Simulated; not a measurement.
# The substitutional impurity Tl_Al in AlN (P6_3mc) at charge 0

One charge state (0) of a substitutional impurity in AlN (P6_3mc), run in a cell of 72 host atoms with 1 Al taken out and 1 Tl put in.

Program: an electronic-structure code. Level of theory: plane-wave PAW DFT, r2SCAN; relaxation and single points of a defect supercell. Results are calculated unless marked as measured.

### Step 1. The starting structure

The cell holds 72 atoms: 35 Al, 36 N and 1 Tl. Its edges and angles: a = 9.320 Å, b = 9.320 Å, c = 9.956 Å, α = 90.0°, β = 90.0°, γ = 120.0°. It derives from AlN (space group P6_3mc). Nearest the centre at fractional (0.444, 0.556, 0.500): Tl34 at 0.00 Å, N11 at 1.89 Å, N43 at 1.89 Å, N35 at 1.89 Å, N40 at 1.90 Å, Al9 at 3.07 Å, Al13 at 3.07 Å, Al41 at 3.07 Å.

Coordinates:

```xyz
72
Lattice="9.3196 0.0000 0.0000 -4.6598 8.0710 0.0000 0.0000 0.0000 9.9565" Properties=species:S:1:pos:R:3 pbc="T T T"
Al    1.5533    0.8968    2.4852
Al    0.0000    1.7936    4.9743
N     1.5533    0.8968    4.3848
N     0.0000    1.7936    1.8957
Al    1.5533    0.8968    7.4634
Al    0.0000    1.7936    9.9525
N     1.5533    0.8968    9.3631
N     0.0000    1.7936    6.8739
Al    0.0000    3.5871    2.4852
Al   -1.5533    4.4839    4.9743
N     0.0000    3.5871    4.3848
N    -1.5533    4.4839    1.8957
Al    0.0000    3.5871    7.4634
Al   -1.5533    4.4839    9.9525
N     0.0000    3.5871    9.3631
N    -1.5533    4.4839    6.8739
Al   -1.5533    6.2774    2.4852
Al   -3.1065    7.1742    4.9743
N    -1.5533    6.2774    4.3848
N    -3.1065    7.1742    1.8957
Al   -1.5533    6.2774    7.4634
Al   -3.1065    7.1742    9.9525
N    -1.5533    6.2774    9.3631
N    -3.1065    7.1742    6.8739
Al    4.6598    0.8968    2.4852
Al    3.1065    1.7936    4.9743
N     4.6598    0.8968    4.3848
N     3.1065    1.7936    1.8957
Al    4.6598    0.8968    7.4634
Al    3.1065    1.7936    9.9525
N     4.6598    0.8968    9.3631
N     3.1065    1.7936    6.8739
Al    3.1065    3.5871    2.4852
Tl    1.5533    4.4839    4.9743
N     3.1065    3.5871    4.3848
N     1.5533    4.4839    1.8957
Al    3.1065    3.5871    7.4634
Al    1.5533    4.4839    9.9525
N     3.1065    3.5871    9.3631
N     1.5533    4.4839    6.8739
Al    1.5533    6.2774    2.4852
Al    0.0000    7.1742    4.9743
N     1.5533    6.2774    4.3848
N     0.0000    7.1742    1.8957
Al    1.5533    6.2774    7.4634
Al    0.0000    7.1742    9.9525
N     1.5533    6.2774    9.3631
N     0.0000    7.1742    6.8739
Al    7.7663    0.8968    2.4852
Al    6.2130    1.7936    4.9743
N     7.7663    0.8968    4.3848
N     6.2130    1.7936    1.8957
Al    7.7663    0.8968    7.4634
Al    6.2130    1.7936    9.9525
N     7.7663    0.8968    9.3631
N     6.2130    1.7936    6.8739
Al    6.2130    3.5871    2.4852
Al    4.6598    4.4839    4.9743
N     6.2130    3.5871    4.3848
N     4.6598    4.4839    1.8957
Al    6.2130    3.5871    7.4634
Al    4.6598    4.4839    9.9525
N     6.2130    3.5871    9.3631
N     4.6598    4.4839    6.8739
Al    4.6598    6.2774    2.4852
Al    3.1065    7.1742    4.9743
N     4.6598    6.2774    4.3848
N     3.1065    7.1742    1.8957
Al    4.6598    6.2774    7.4634
Al    3.1065    7.1742    9.9525
N     4.6598    6.2774    9.3631
N     3.1065    7.1742    6.8739
```

Known beforehand: the electronic dielectric constant, (4.49, 4.49, 4.72), and the static one, (8.15, 8.15, 9.65), computed on the host (DFPT, PBEsol, on the r2SCAN cell), and a cell off the functional's own equilibrium shifts the ionic part.

The cell's shortest repeat is 9.3 Å.

Spin is on, and the cell's moment is fixed at 2 μB.

### Step 2. Relaxation, r2SCAN

Random displacements of about 0.05 Å break the site symmetry at the start, so that the relaxation can reach a distorted minimum if there is one. Forces are taken at one point at (¼, ¼, ¼). The moment is locked at 2 μB to get this spin state; other moments, where tried, are runs of their own.

Contents of q0_M2.relax/input.yaml:

```yaml
crystal:
  lattice:
    - [9.31956554, 9.0e-08, 0.0]
    - [-4.65978284, 8.07098046, 0.0]
    - [0.0, 0.0, 9.95647772]
  atoms:
    - { symbol: Al, position: [0.22222222, 0.11111111, 0.24960167] }
    - { symbol: Al, position: [0.11111111, 0.22222222, 0.49960167] }
    - { symbol: "N", position: [0.22222222, 0.11111111, 0.44039833] }
    - { symbol: "N", position: [0.11111111, 0.22222222, 0.19039833] }
    - { symbol: Al, position: [0.22222222, 0.11111111, 0.74960167] }
    - { symbol: Al, position: [0.11111111, 0.22222222, 0.99960167] }
    - { symbol: "N", position: [0.22222222, 0.11111111, 0.94039833] }
    - { symbol: "N", position: [0.11111111, 0.22222222, 0.69039833] }
    - { symbol: Al, position: [0.22222222, 0.44444444, 0.24960167] }
    - { symbol: Al, position: [0.11111111, 0.55555556, 0.49960167] }
    - { symbol: "N", position: [0.22222222, 0.44444444, 0.44039833] }
    - { symbol: "N", position: [0.11111111, 0.55555556, 0.19039833] }
    - { symbol: Al, position: [0.22222222, 0.44444444, 0.74960167] }
    - { symbol: Al, position: [0.11111111, 0.55555556, 0.99960167] }
    - { symbol: "N", position: [0.22222222, 0.44444444, 0.94039833] }
    - { symbol: "N", position: [0.11111111, 0.55555556, 0.69039833] }
    - { symbol: Al, position: [0.22222222, 0.77777778, 0.24960167] }
    - { symbol: Al, position: [0.11111111, 0.88888889, 0.49960167] }
    - { symbol: "N", position: [0.22222222, 0.77777778, 0.44039833] }
    - { symbol: "N", position: [0.11111111, 0.88888889, 0.19039833] }
    - { symbol: Al, position: [0.22222222, 0.77777778, 0.74960167] }
    - { symbol: Al, position: [0.11111111, 0.88888889, 0.99960167] }
    - { symbol: "N", position: [0.22222222, 0.77777778, 0.94039833] }
    - { symbol: "N", position: [0.11111111, 0.88888889, 0.69039833] }
    - { symbol: Al, position: [0.55555556, 0.11111111, 0.24960167] }
    - { symbol: Al, position: [0.44444444, 0.22222222, 0.49960167] }
    - { symbol: "N", position: [0.55555556, 0.11111111, 0.44039833] }
    - { symbol: "N", position: [0.44444444, 0.22222222, 0.19039833] }
    - { symbol: Al, position: [0.55555556, 0.11111111, 0.74960167] }
    - { symbol: Al, position: [0.44444444, 0.22222222, 0.99960167] }
    - { symbol: "N", position: [0.55555556, 0.11111111, 0.94039833] }
    - { symbol: "N", position: [0.44444444, 0.22222222, 0.69039833] }
    - { symbol: Al, position: [0.55555556, 0.44444444, 0.24960167] }
    - { symbol: Tl, position: [0.44444444, 0.55555556, 0.49960167] }
    - { symbol: "N", position: [0.55555556, 0.44444444, 0.44039833] }
    - { symbol: "N", position: [0.44444444, 0.55555556, 0.19039833] }
    - { symbol: Al, position: [0.55555556, 0.44444444, 0.74960167] }
    - { symbol: Al, position: [0.44444444, 0.55555556, 0.99960167] }
    - { symbol: "N", position: [0.55555556, 0.44444444, 0.94039833] }
    - { symbol: "N", position: [0.44444444, 0.55555556, 0.69039833] }
    - { symbol: Al, position: [0.55555556, 0.77777778, 0.24960167] }
    - { symbol: Al, position: [0.44444444, 0.88888889, 0.49960167] }
    - { symbol: "N", position: [0.55555556, 0.77777778, 0.44039833] }
    - { symbol: "N", position: [0.44444444, 0.88888889, 0.19039833] }
    - { symbol: Al, position: [0.55555556, 0.77777778, 0.74960167] }
    - { symbol: Al, position: [0.44444444, 0.88888889, 0.99960167] }
    - { symbol: "N", position: [0.55555556, 0.77777778, 0.94039833] }
    - { symbol: "N", position: [0.44444444, 0.88888889, 0.69039833] }
    - { symbol: Al, position: [0.88888889, 0.11111111, 0.24960167] }
    - { symbol: Al, position: [0.77777778, 0.22222222, 0.49960167] }
    - { symbol: "N", position: [0.88888889, 0.11111111, 0.44039833] }
    - { symbol: "N", position: [0.77777778, 0.22222222, 0.19039833] }
    - { symbol: Al, position: [0.88888889, 0.11111111, 0.74960167] }
    - { symbol: Al, position: [0.77777778, 0.22222222, 0.99960167] }
    - { symbol: "N", position: [0.88888889, 0.11111111, 0.94039833] }
    - { symbol: "N", position: [0.77777778, 0.22222222, 0.69039833] }
    - { symbol: Al, position: [0.88888889, 0.44444444, 0.24960167] }
    - { symbol: Al, position: [0.77777778, 0.55555556, 0.49960167] }
    - { symbol: "N", position: [0.88888889, 0.44444444, 0.44039833] }
    - { symbol: "N", position: [0.77777778, 0.55555556, 0.19039833] }
    - { symbol: Al, position: [0.88888889, 0.44444444, 0.74960167] }
    - { symbol: Al, position: [0.77777778, 0.55555556, 0.99960167] }
    - { symbol: "N", position: [0.88888889, 0.44444444, 0.94039833] }
    - { symbol: "N", position: [0.77777778, 0.55555556, 0.69039833] }
    - { symbol: Al, position: [0.88888889, 0.77777778, 0.24960167] }
    - { symbol: Al, position: [0.77777778, 0.88888889, 0.49960167] }
    - { symbol: "N", position: [0.88888889, 0.77777778, 0.44039833] }
    - { symbol: "N", position: [0.77777778, 0.88888889, 0.19039833] }
    - { symbol: Al, position: [0.88888889, 0.77777778, 0.74960167] }
    - { symbol: Al, position: [0.77777778, 0.88888889, 0.99960167] }
    - { symbol: "N", position: [0.88888889, 0.77777778, 0.94039833] }
    - { symbol: "N", position: [0.77777778, 0.88888889, 0.69039833] }
  host:
    repeats: [3, 3, 2]
    atoms:
      - { symbol: Al, position: [0.66666667, 0.33333333, 0.49920333] }
      - { symbol: Al, position: [0.33333333, 0.66666667, 0.99920333] }
      - { symbol: "N", position: [0.66666667, 0.33333333, 0.88079667] }
      - { symbol: "N", position: [0.33333333, 0.66666667, 0.38079667] }
basis:
  ecutwfc: 500
  xc_grid: 2
hamiltonian:
  xc: r2scan
  pseudopotentials: { kind: paw, paw: { folder: soft_1 } }
kpoints:
  mp_grid: { grid: [1, 1, 1], shift: [0.25, 0.25, 0.25] }
magnetization:
  spin_polarized: true
  initial_magnetization: 2
  spin_locking: { lock_magnetization: hard }
scf:
  occupations: { method: fixed }
  max_iter: 60
output:
  forces: true
  charged_corrections:
    epsilon: [4.49, 4.49, 4.72]
    static_epsilon: [8.15, 8.15, 9.65]
    defect_position: [0.444444, 0.555556, 0.499602]
relax:
  f_tol: 0.02
  max_steps: 80
  random_displacement: { amplitude: 0.05, seed: 4939 }
checkpoint:
  write: "../q0_M2.relax.run"
  compress: false
  write_wavefunctions: true
  write_every: 100000
```

Command:

```console
> dft run input.yaml --threads 4 --pin off --max-ram 15073MiB --backend cpu --events-out ev --progress --plain --runs-dir out
```

Numbers of over 12 decimals in the logs are rounded to 6 here.

The program printed:

```text
[... repeated set-up lines and file paths are left out, and long positions are rounded to six places ...]
Warning: This run holds its total moment fixed (magnetization.spin_locking.lock_magnetization: hard) and mixes its density by anderson or broyden (scf.mixing.algorithm, typed or taken by auto). [...]
Engine: dft, aarch64-unknown-linux-gnu
Pseudopotentials: kind: paw
Pseudopotential: Al, paw, valence charge 3, recommended cutoff 500 eV (meta_gga), soft_1/Al.paw
Pseudopotential: N, paw, valence charge 5, recommended cutoff 500 eV (meta_gga), soft_1/N.paw
Pseudopotential: Tl, paw, valence charge 13, recommended cutoff 500 eV (meta_gga), soft_1/Tl.paw
Functional definition: r2SCAN
  parameter k0 = 0.174
  parameter k1 = 0.065
  parameter a1 = 4.9479
  exchange = r2scan_x(k0 = k0, k1 = k1, a1 = a1)
  correlation = r2scan_c
Crystal: 72 atoms, lattice volume = 748.907 Å³
Basis set: ecut = 500 eV, 18913 PW (Γ), exchange–correlation on 144×144×150 points (8 copies of the dense FFT grid, shifted against one another)
Bands: 222, of which v1, the nominal top of the filled ones, is band 149 counted from 1 (148 counted from 0)
Symmetry: 1 space group operations
k-points: 1
Non-local potential: Al, projectors of the file, l = 0: 2, l = 1: 2, l = 2: 1
Non-local potential: N, projectors of the file, l = 0: 2, l = 1: 2, l = 2: 1
Non-local potential: Tl, projectors of the file, l = 0: 2, l = 1: 2, l = 2: 2, l = 3: 1
PAW form: soft (Blöchl's): semilocal exchange-correlation on the pseudo side does not see the compensation charge
PAW frozen core: Al, regenerated for the run's functional (the file was generated under x = pbe(κ = 0.804, μ = 0.219515), c = pbe(β = 0.066725))
PAW frozen core: N, regenerated for the run's functional (the file was generated under x = pbe(κ = 0.804, μ = 0.219515), c = pbe(β = 0.066725))
PAW frozen core: Tl, regenerated for the run's functional (the file was generated under x = pbe(κ = 0.804, μ = 0.219515), c = pbe(β = 0.066725))
PAW one-centre angular grid: Al, 302 points (default); XC on 160 Gauss nodes
PAW one-centre angular grid: N, 302 points (default); XC on 160 Gauss nodes
PAW one-centre angular grid: Tl, 590 points (default); XC on 160 Gauss nodes
Initial density: superposition of atomic densities (chi_scale 0.1, normalization cell, long waves kept (reshape's long-wave potential 0.33 eV rms))
Starting moments: Σ|m| = 2 μB on 72 of 72 sites
Initial wavefunctions: pseudopotential atomic-orbital guess
Functional: x = r2scan, c = r2scan; τ floored in thin density (d = 2e-4 eV/Å³)
SCF iter   1: F=—  HF=-44365.806112 eV  |F-HF|=—  |Δ(HF+E_count)|=         —  Δρ=6.74e-2 (↑6.74e-2 ↓6.60e-2)  dr2=1.67e2  dr2_τ=4.84e0  dr2_m=8.85e-2  M=2.000 μB ∫|m|=2.004 μB  β_m=1.20  ethr=3.10e-3  ⟨swp⟩=4.0  Hψ=1518  notcnv=0  defer=134
preconditioner: auto → Resta (q_TF=auto, 2.340 Å⁻¹)  ε∞=3.3  [insulator: Δε(μ)=0.088 eV  Ē_g=15.412 eV  n_scr=162 (ndim 8)  ℏωp=23.4 eV  f_vac=0.000  ε∞_Penn≈3.3]
spin=Collinear: Resta preconditioning applied to the charge; magnetization (m = ρ↑ − ρ↓) channel mixes plain (no charge-response kernel on spin).
SCF iter   2: F=—  HF=-44332.839135 eV  |F-HF|=—  |Δ(HF+E_count)|=    3.30e1  Δρ=3.50e-2 (↑3.47e-2 ↓3.50e-2)  dr2=4.49e1  dr2_τ=3.83e-1  dr2_m=9.63e-2  M=2.000 μB ∫|m|=2.126 μB  β_m=1.20  ethr=3.10e-3  ⟨swp⟩=3.0  Hψ=774  notcnv=0  defer=139  κ⁻¹=1.0e0(r=1)
SCF iter   3: F=—  HF=-44328.349594 eV  |F-HF|=—  |Δ(HF+E_count)|=    4.49e0  Δρ=1.78e-2 (↑1.78e-2 ↓1.75e-2)  dr2=6.05e0  dr2_τ=6.66e-2  dr2_m=2.98e-2  M=2.000 μB ∫|m|=2.145 μB  β_m=1.20  ethr=3.10e-3  ⟨swp⟩=3.0  Hψ=623  notcnv=0  defer=140  κ⁻¹=7.4e-2(r=2)
SCF iter   4: F=—  HF=-44329.035272 eV  |F-HF|=—  |Δ(HF+E_count)|=   6.86e-1  Δρ=1.19e-2 (↑1.19e-2 ↓1.19e-2)  dr2=2.09e0  dr2_τ=3.12e-2  dr2_m=3.07e-3  M=2.000 μB ∫|m|=2.087 μB  β_m=1.20  ethr=2.03e-3  ⟨swp⟩=2.0  Hψ=469  notcnv=0  defer=138  κ⁻¹=7.8e-3(r=3)
SCF iter   5: F=—  HF=-44329.202945 eV  |F-HF|=—  |Δ(HF+E_count)|=   1.68e-1  Δρ=2.96e-3 (↑2.84e-3 ↓2.96e-3)  dr2=1.49e-1  dr2_τ=2.99e-3  dr2_m=3.25e-3  M=2.000 μB ∫|m|=2.073 μB  β_m=1.20  ethr=7.00e-4  ⟨swp⟩=2.0  Hψ=314  notcnv=0  defer=140  κ⁻¹=1.7e-3(r=4)
SCF iter   6: F=—  HF=-44329.237392 eV  |F-HF|=—  |Δ(HF+E_count)|=   3.44e-2  Δρ=1.07e-3 (↑1.07e-3 ↓1.01e-3)  dr2=1.58e-2  dr2_τ=3.83e-4  dr2_m=6.13e-4  M=2.000 μB ∫|m|=2.071 μB  β_m=1.20  ethr=4.98e-5  ⟨swp⟩=2.0  Hψ=530  notcnv=0  defer=142  κ⁻¹=3.5e-4(r=5)
SCF iter   7: F=—  HF=-44329.241043 eV  |F-HF|=—  |Δ(HF+E_count)|=   3.65e-3  Δρ=6.80e-4 (↑6.80e-4 ↓6.67e-4)  dr2=6.77e-3  dr2_τ=1.35e-4  dr2_m=1.50e-4  M=2.000 μB ∫|m|=2.072 μB  β_m=1.20  ethr=5.30e-6  ⟨swp⟩=2.5  Hψ=610  notcnv=0  defer=142  κ⁻¹=4.4e-5(r=6)
SCF iter   8: F=—  HF=-44329.241677 eV  |F-HF|=—  |Δ(HF+E_count)|=   6.34e-4  Δρ=3.64e-4 (↑3.49e-4 ↓3.64e-4)  dr2=2.02e-3  dr2_τ=3.59e-5  dr2_m=1.96e-5  M=2.000 μB ∫|m|=2.072 μB  β_m=1.20  ethr=2.27e-6  ⟨swp⟩=2.0  Hψ=746  notcnv=0  defer=142  κ⁻¹=1.1e-5(r=7)
SCF iter   9: F=—  HF=-44329.242036 eV  |F-HF|=—  |Δ(HF+E_count)|=   3.59e-4  Δρ=1.66e-4 (↑1.66e-4 ↓1.55e-4)  dr2=4.23e-4  dr2_τ=6.67e-6  dr2_m=1.32e-5  M=2.000 μB ∫|m|=2.072 μB  β_m=1.20  ethr=6.77e-7  ⟨swp⟩=2.0  Hψ=609  notcnv=0  defer=142  κ⁻¹=2.0e-6(r=8)
[...]
relax step   3: F+E_penalty+E_count = -44336.45226081 eV  Δ(F+E_penalty+E_count) = -1.797e0 eV  max|allowed force component| = 1.535e0 eV/Å  Δτ_max = 0.1949 Å  (9 SCF iters, dr2 threshold 1.00e-4 eV, accepted)
relax step   4: F+E_penalty+E_count = -44336.63756650 eV  Δ(F+E_penalty+E_count) = -1.853e-1 eV  max|allowed force component| = 5.283e-1 eV/Å  Δτ_max = 0.2000 Å  (7 SCF iters, dr2 threshold 1.00e-4 eV, accepted)
relax step   5: F+E_penalty+E_count = -44336.70109622 eV  Δ(F+E_penalty+E_count) = -6.353e-2 eV  max|allowed force component| = 1.264e-1 eV/Å  Δτ_max = 0.0380 Å  (7 SCF iters, dr2 threshold 3.31e-5 eV, accepted)
relax step   6: F+E_penalty+E_count = -44336.70353624 eV  Δ(F+E_penalty+E_count) = -2.440e-3 eV  max|allowed force component| = 6.343e-2 eV/Å  Δτ_max = 0.0172 Å  (7 SCF iters, dr2 threshold 9.99e-7 eV, accepted)
[...]
relax step   7: F+E_penalty+E_count = -44336.70385853 eV  Δ(F+E_penalty+E_count) = -3.223e-4 eV  max|allowed force component| = 8.871e-3 eV/Å  Δτ_max = 0.0049 Å  (7 SCF iters, accepted)
NSCF: frozen V_eff on 1 k-points
the band table was solved once a step of the walk had ended and its energy, with any forces and stress, was formed, with the checks that follow a solve (2422 applications of the Hamiltonian). They found nothing against the state; [...]
iter 1 solved again at ethr=4.65e-12 eV; its pass at ethr=3.10e-3 eV (dr2=1.38e-8 eV) is discarded
SCF iter   1: F=—  HF=-44336.703859 eV  |F-HF|=—  |Δ(HF+E_count)|=         —  Δρ=8.97e-7 (↑8.51e-7 ↓8.97e-7)  dr2=1.39e-8  dr2_τ=2.67e-10  dr2_m=9.19e-10  M=2.000 μB ∫|m|=2.242 μB  β_m=1.20  ethr=4.65e-12  ⟨swp⟩=1.0  Hψ=1238  notcnv=0
SCF iter   2: F=-44336.703859 eV  HF=-44336.703859 eV  |F-HF|=2.48e-9  |Δ(HF+E_count)|=   4.25e-9  Δρ=6.02e-7 (↑5.63e-7 ↓6.02e-7)  dr2=7.41e-9  dr2_τ=6.50e-11  dr2_m=5.05e-11  M=2.000 μB ∫|m|=2.242 μB  ethr=4.65e-12  ⟨swp⟩=2.5  Hψ=751  notcnv=0
SCF 8 converged in 2 iterations: F = -44336.703859 eV  dr2 = 7.41e-9
NSCF: frozen V_eff on 1 k-points
the band table was solved once a step of the walk had ended and its energy, with any forces and stress, was formed, with the checks that follow a solve (1604 applications of the Hamiltonian). They found nothing against the state; [...]
SCF converged after 2 iterations
Stability not checked: this state was not tested for a lower state beside it, because the mixer in use, unlike msr1, does not test its closes by its own steps (another_mixer; see scf.mixing.algorithm and scf.lower_state_search)
Magnetization: 2.0000 μB (150.0000 up, 148.0000 down)
Absolute magnetization: 2.2410 μB (∫|ρ↑−ρ↓|, with the PAW one-centre terms)
Spin contamination: 0.0099 ħ² per cell (⟨S²⟩ above its minimum at these occupations)
Per-site moments (μB) at R_I (Å): [(0.000215026, 0.774703), (-0.000650595, 0.755308), (0.00212328, 0.778231), [... 69 left out ...]
Free energy (F): -44336.703859 eV
Harris-Foulkes:  -44336.703859 eV  (|F-HF|=2.48e-9)
Internal energy: -44336.703859 eV  (E = F + TS)
E sigma→0 (E₀):  -44336.703859 eV
Fermi energy:    9.062981 (↑ 10.272775, ↓ 7.421668) eV
--- Per-component energies (eV) ---
  E_band       = 463.756228
  E_kinetic    = 5940.151274
  E_local      = -8536.580620  (includes V_loc(G=0)·N_el)
  E_nonlocal   = 1884.387171
  E_hartree    = 3214.350263
  E_xc         = -3609.112998
  E_vxc        = -4351.698812  (∫ρ·V_xc dr)
  E_paw        = -31521.686459  (= ΣΔE_a)
  E_vpaw       = -1135.730175  (= ΣTr[D̂ρ^β])
  E_aug_tail   = 0.000284  (compensation charges beyond the density's cutoff)
  E_vtau       = 234.526563  (kinetic-family band-sum trace: ∫τ·v_τ [+ j·A + Jᵃ·Aᵃ] dr)
  E_ewald      = -11706.084210
  E_core_change = -2.128563  (= ΣΔE_core)
  E_smearing   = -0.000000  (= −TS)
  E_closure    = -0.000000  (closes the sum)
  Σ components = -44336.703859   (vs F -44336.703859, Δ=0.00e0)
--- Forces (eV/Å), atoms counted from 1 ---
  atom   1  Al     0.00003211     0.00153791    -0.00166305
  atom   2  Al    -0.00167636     0.00105052    -0.00322090
  [... 6 atoms left out ...]
  atom   9  Al    -0.00022652    -0.00160382    -0.00537170
  [... 1 atom left out ...]
  atom  11  N      0.00557259     0.00153762     0.00740295
  [... 1 atom left out ...]
  atom  13  Al    -0.00058980    -0.00134669     0.00028178
  [... 20 atoms left out ...]
  atom  34  Tl     0.00159759     0.00113241     0.00214547
  atom  35  N     -0.00396374     0.00116661     0.00535789
  [... 1 atom left out ...]
  atom  37  Al     0.00073927     0.00076482    -0.00186789
  [... 2 atoms left out ...]
  atom  40  N     -0.00247549    -0.00325443    -0.00547180
  atom  41  Al     0.00154733    -0.00051606    -0.00461319
  [... 1 atom left out ...]
  atom  43  N      0.00132860     0.00183147     0.00145800
  [... 1 atom left out ...]
  atom  45  Al     0.00160502    -0.00162953     0.00171457
  [... 27 atoms left out ...]
  max |Σ_I F_I| component: 5.56e-2 eV/Å
--- Band table (eV) ---
  k-point 0 ↑: bands = ["-8.6705", "-8.3807", "-8.2272", "-8.0993", [... 214 left out ...] "18.2993", "18.3977", "18.4619", "18.6279"]
  k-point 0 ↓: bands = ["-8.5289", "-8.2134", "-8.2068", "-8.0472", [... 214 left out ...] "18.3295", "18.4197", "18.5002", "18.7168"]
--- Relaxed structure (7 steps of the walk, 7 accepted, 0 SCFs on fresh bases) ---
  F+E_penalty+E_count = -44336.70385853 eV   max|allowed force component| = 8.871e-3 eV/Å
  atoms:
    - { symbol: Al, position: [0.222360, 0.110250, 0.248981] }
    - { symbol: Al, position: [0.108034, 0.218869, 0.498385] }
    [... 6 atoms left out ...]
    - { symbol: Al, position: [0.217186, 0.441239, 0.241255] }
    [... 1 atom left out ...]
    - { symbol: N, position: [0.185092, 0.424823, 0.425176] }
    [... 1 atom left out ...]
    - { symbol: Al, position: [0.213484, 0.439584, 0.757990] }
    [... 20 atoms left out ...]
    - { symbol: Tl, position: [0.443503, 0.556112, 0.500862] }
    - { symbol: N, position: [0.572645, 0.427324, 0.425984] }
    [... 1 atom left out ...]
    - { symbol: Al, position: [0.560373, 0.439575, 0.758368] }
    [... 2 atoms left out ...]
    - { symbol: N, position: [0.444999, 0.555217, 0.749912] }
    - { symbol: Al, position: [0.558768, 0.782780, 0.241293] }
    [... 1 atom left out ...]
    - { symbol: N, position: [0.575115, 0.814666, 0.425355] }
    [... 1 atom left out ...]
    - { symbol: Al, position: [0.560569, 0.786660, 0.758128] }
    [... 27 atoms left out ...]
```

Elapsed: 3.7 min, on 4 threads of Arm Neoverse V2, shared host; peak memory 2.8 GiB; 15 min of CPU time.

[end of part 1 of 2]

[Logs are printed without paths, hosts, clocks, repeated set-up lines and the standing remarks that a program may print on its own settings, such as how far it seeks lower states.]

[Hosts, paths, dates, database ids (printed as entryN), source tags and the programs' standing remarks are cut or masked in the printed files.]

[A defect's name tells the site on which it was built; relaxed atoms can leave that site.]

[For some hosts the program warned that the k-mesh of the response run may be too coarse for force constants and the static dielectric constant; such warnings are not shown here.]
